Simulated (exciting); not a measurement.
# Core excitons at the Ag L₃ edge of AgClO3, part 3 of 3

How far do the exchange and direct terms reshape the Ag L₃ edge of AgClO3?

exciting sodium; X-ray absorption, core-level Bethe-Salpeter equation, exchange and statically screened direct term, Tamm-Dancoff, all-electron LAPW+lo LDA.

So far. Step 6 (Exchange alone): Maxima (height): 11.2 eV (0.69) and 18.1 eV (1.03). The spectrum is that of the independent-particle run within 1 %. Step 7 (Local-field cutoff): Wall time by task: xsgeneigvec 21 s, screen 7.9 min, scrcoulint 8.6 min, exccoulint 5.6 min, bse 29 s.

**8. Another input**

In this try the input is made faulty on purpose, to show what that does.

Input file input.xml:

```
<input>
  <title>AgClO3</title>
  <structure speciespath="." autormt="false" epslat="1.0e-5">
    <crystal>
      <basevect>5.1904352136 2.9966991678 5.5565946658</basevect>
      <basevect>-5.1904352136 2.9966991678 5.5565946658</basevect>
      <basevect>0.0000000000 -5.9933983355 5.5565946658</basevect>
    </crystal>
    <species speciesfile="Ag.xml" rmt="2.012">
      <atom coord="0.0233370000 0.0233370000 0.0233370000"/>
    </species>
    <species speciesfile="Cl.xml" rmt="1.388">
      <atom coord="0.5054840000 0.5054840000 0.5054840000"/>
    </species>
    <species speciesfile="O.xml" rmt="1.388">
      <atom coord="0.4230930000 0.4230930000 0.8649920000"/>
      <atom coord="0.4230930000 0.8649920000 0.4230930000"/>
      <atom coord="0.8649920000 0.4230930000 0.4230930000"/>
    </species>
  </structure>
  <groundstate do="skip" xctype="LDA_PW" ngridk="4 4 4" rgkmax="7" gmaxvr="15" nempty="8" swidth="0.001" maxscl="100" epsengy="1e-5"/>
  <xs xstype="BSE" ngridk="2 2 2" ngridq="2 2 2" vkloff="0 0 0" rgkmax="7" nempty="32" gqmax="3" lmaxapwwf="5" lmaxemat="3" broad="0.04410" tevout="true">
    <energywindow intv="120.188 121.805" points="439"/>
    <screening screentype="full" nempty="54"/>
    <BSE xas="true" xasspecies="1" xasatom="1" xasedge="L3" bsetype="singlet" nstlxas="1 28"/>
    <qpointset>
      <qpoint>0 0 0</qpoint>
    </qpointset>
    <plan>
      <doonly task="xsgeneigvec"/>
      <doonly task="writepmatxs"/>
      <doonly task="scrgeneigvec"/>
      <doonly task="scrwritepmat"/>
      <doonly task="screen"/>
      <doonly task="scrcoulint"/>
    </plan>
  </xs>
</input>
```

Input file input.xml for the exchange start (cutoff and plan only):

```
  gqmax="2"
  <plan>
    <doonly task="exccoulint"/>
  </plan>
```

Input file input.xml for the last start (plan only):

```
  <plan>
    <doonly task="bse"/>
  </plan>
```

Command:

```console
$ OMP_NUM_THREADS=1 mpirun -n 4 exciting
$ OMP_NUM_THREADS=1 mpirun -n 4 exciting
$ OMP_NUM_THREADS=4 exciting
```

Numbers of over 12 decimals in the logs are rounded to 6 here.

The log of the run:

```text
| EXCITING SODIUM started for task xsgeneigvec ( 301)                          =
One-shot GS runs for BSE calculations
One-shot GS runs for k+qmt/2 grids
Info(xsgeneigvec): Generating eigenvectors for Q-point      1
Info(xsgeneigvec): Generation of eigenvectors finished
| EXCITING SODIUM started for task writepmatxs ( 320)                          =
Info(writepmatxs): Momentum matrix elements finished
| EXCITING SODIUM started for task scrgeneigvec ( 401)                         =
One-shot GS runs for BSE calculations
One-shot GS runs for k+qmt/2 grids
[...]
Info(setup_bse_block): Setting up RR part of hamiltonian
Info(setup_bse_block): Singlet spin state
Info(bse): Diagonalizing RR Hamiltonian (TDA)
Info(bse): Invoking Lapack routine ZHEEVR
       896 eigen solutions found in the interval:
         i1=       1 i2=     896
Info(bse): Writing excition energies and oscillator strengths to text file.
Info(makespectrum_dist): Making spectrum using formula for coupling with time reversed AR basis.
Info(makespectrum_dist): Using formalism for vanishing momentum transfer.
Info(writederived): Writing quantities derived from the macroscopic dielectric function.
Info(bselauncher): Spectrum finished for iqmt=  1
Info(bselauncher): All done for BSE type singlet
```

Elapsed: 2.6 min, on 4 MPI ranks of Intel Xeon at 2.70GHz, shared host.

The input has a fault: a coarse mesh through the zone centre samples only symmetric points. In all it changes the k mesh from 3×3×3 to 2×2×2 and mesh offset from shifted to 0 0 0. Against the singlet run the r.m.s. difference is 10 %. The highest maximum lies at 14.4 eV (1.11), against 9.1 eV (1.00). The first bright state moves from -1.83 to -1.89 eV. The lowest bare transition of this run lies at 0.00 eV, against 0.32. A coarse mesh samples few band energies, and it inflates the long-range part of the attraction. Symmetric points repeat the same band energies.

| E (eV) | first run | this run |
| --- | --- | --- |
| -6.0 | 0.03 | 0.03 |
| -5.0 | 0.04 | 0.04 |
| -4.0 | 0.06 | 0.05 |
| -3.0 | 0.09 | 0.09 |
| -2.0 | 0.16 | 0.15 |
| -1.0 | 0.14 | 0.14 |
| 0.0 | 0.14 | 0.15 |
| 1.0 | 0.17 | 0.17 |
| 2.0 | 0.22 | 0.21 |
| 3.0 | 0.29 | 0.27 |
| 4.0 | 0.32 | 0.28 |
| 5.0 | 0.32 | 0.27 |
| 6.0 | 0.38 | 0.35 |
| 7.0 | 0.48 | 0.54 |
| 8.0 | 0.75 | 0.88 |
| 9.0 | 0.99 | 1.00 |
| 10.0 | 0.91 | 0.83 |
| 11.0 | 0.78 | 0.71 |
| 12.0 | 0.79 | 0.71 |
| 13.0 | 0.86 | 0.80 |
| 14.0 | 0.92 | 1.06 |
| 15.0 | 0.95 | 1.01 |
| 16.0 | 0.90 | 0.77 |
| 17.0 | 0.76 | 0.73 |
| 18.0 | 0.63 | 0.72 |
| 19.0 | 0.58 | 0.65 |
| 20.0 | 0.52 | 0.53 |

**9. The levels of theory side by side**

| level | curve passes 0.15 (eV) | highest maximum (eV) | its height |
| --- | --- | --- | --- |
| IP | 1.3 | 18.1 | 1.03 |
| RPA | 1.3 | 18.1 | 1.03 |
| singlet | -2.1 | 9.1 | 1.00 |

| E (eV) | IP | RPA | singlet |
| --- | --- | --- | --- |
| -6.0 | 0.02 | 0.02 | 0.03 |
| -5.0 | 0.02 | 0.02 | 0.04 |
| -4.0 | 0.02 | 0.02 | 0.06 |
| -3.0 | 0.03 | 0.03 | 0.09 |
| -2.0 | 0.04 | 0.04 | 0.16 |
| -1.0 | 0.05 | 0.05 | 0.14 |
| 0.0 | 0.08 | 0.08 | 0.14 |
| 1.0 | 0.13 | 0.13 | 0.17 |
| 2.0 | 0.17 | 0.17 | 0.22 |
| 3.0 | 0.17 | 0.17 | 0.29 |
| 4.0 | 0.18 | 0.18 | 0.32 |
| 5.0 | 0.20 | 0.20 | 0.32 |
| 6.0 | 0.24 | 0.24 | 0.38 |
| 7.0 | 0.25 | 0.25 | 0.48 |
| 8.0 | 0.27 | 0.27 | 0.75 |
| 9.0 | 0.35 | 0.35 | 0.99 |
| 10.0 | 0.54 | 0.54 | 0.91 |
| 11.0 | 0.69 | 0.69 | 0.78 |
| 12.0 | 0.67 | 0.67 | 0.79 |
| 13.0 | 0.66 | 0.66 | 0.86 |
| 14.0 | 0.72 | 0.72 | 0.92 |
| 15.0 | 0.82 | 0.82 | 0.95 |
| 16.0 | 0.88 | 0.88 | 0.90 |
| 17.0 | 0.97 | 0.97 | 0.76 |
| 18.0 | 1.03 | 1.03 | 0.63 |
| 19.0 | 0.97 | 0.97 | 0.58 |
| 20.0 | 0.90 | 0.90 | 0.52 |

**10. Summary of results**

```yaml
absorber_and_edge: Ag L₃, atom 1
surroundings: 3 O at 2.59 Å and 6 O at 2.95 Å (9-fold, site symmetry 3m)
first_bright_state: -1.83 eV from the Kohn–Sham onset, on this mesh
highest_maximum: 9.1 eV
cost_of_the_bse_run: 13 min on 4 MPI ranks of Intel Xeon at 2.70GHz, shared host; the last task ran on as many threads
```

**Reading.** Is a core exciton bound? Yes on this mesh: the first bright state (over 5 % of the brightest) lies at -1.83 eV from the Kohn–Sham onset and at -2.15 eV from the lowest bare transition of its own mesh. Changing the cutoff of the screened term (bohr⁻¹) from 3 to 4 alters the spectrum by 1 % r.m.s. Exchange alone changes the independent-particle spectrum by 0.0 % r.m.s. A mesh of 27 points doesn't converge binding energies, and fine structure above the first lines is partly noise of the mesh. The kernel cutoff is low for a compact core orbital, so the effect of exchange is a lower bound. The zero comes from the unshifted 4×4×4 ground-state mesh; it is exact only where the band minimum lies on that mesh. The conduction states carry no spin here, so the exchange coupling to the spinor core hole is only partly held. This core level is treated alone, with no coupling to its spin–orbit partner. The Kohn–Sham onset, 3282 eV, is no photon energy (tabulated edge of the element: 3351 eV): the scale needs a rigid shift. Bands and screening come from semilocal DFT, whose small gap overscreens. Vibrations and energy-dependent lifetimes are left out. The structure is a Materials Project entry, computed there, and may be a hypothetical form.

[Banner, clock and machine lines of the logs are left out without a mark of their own.]

[Logs are printed without paths, hosts, clocks, repeated set-up lines and the standing remarks that a program may print on its own settings, such as how far it seeks lower states.]

[Hosts, paths, dates, database ids (printed as entryN), source tags and the programs' standing remarks are cut or masked in the printed files.]
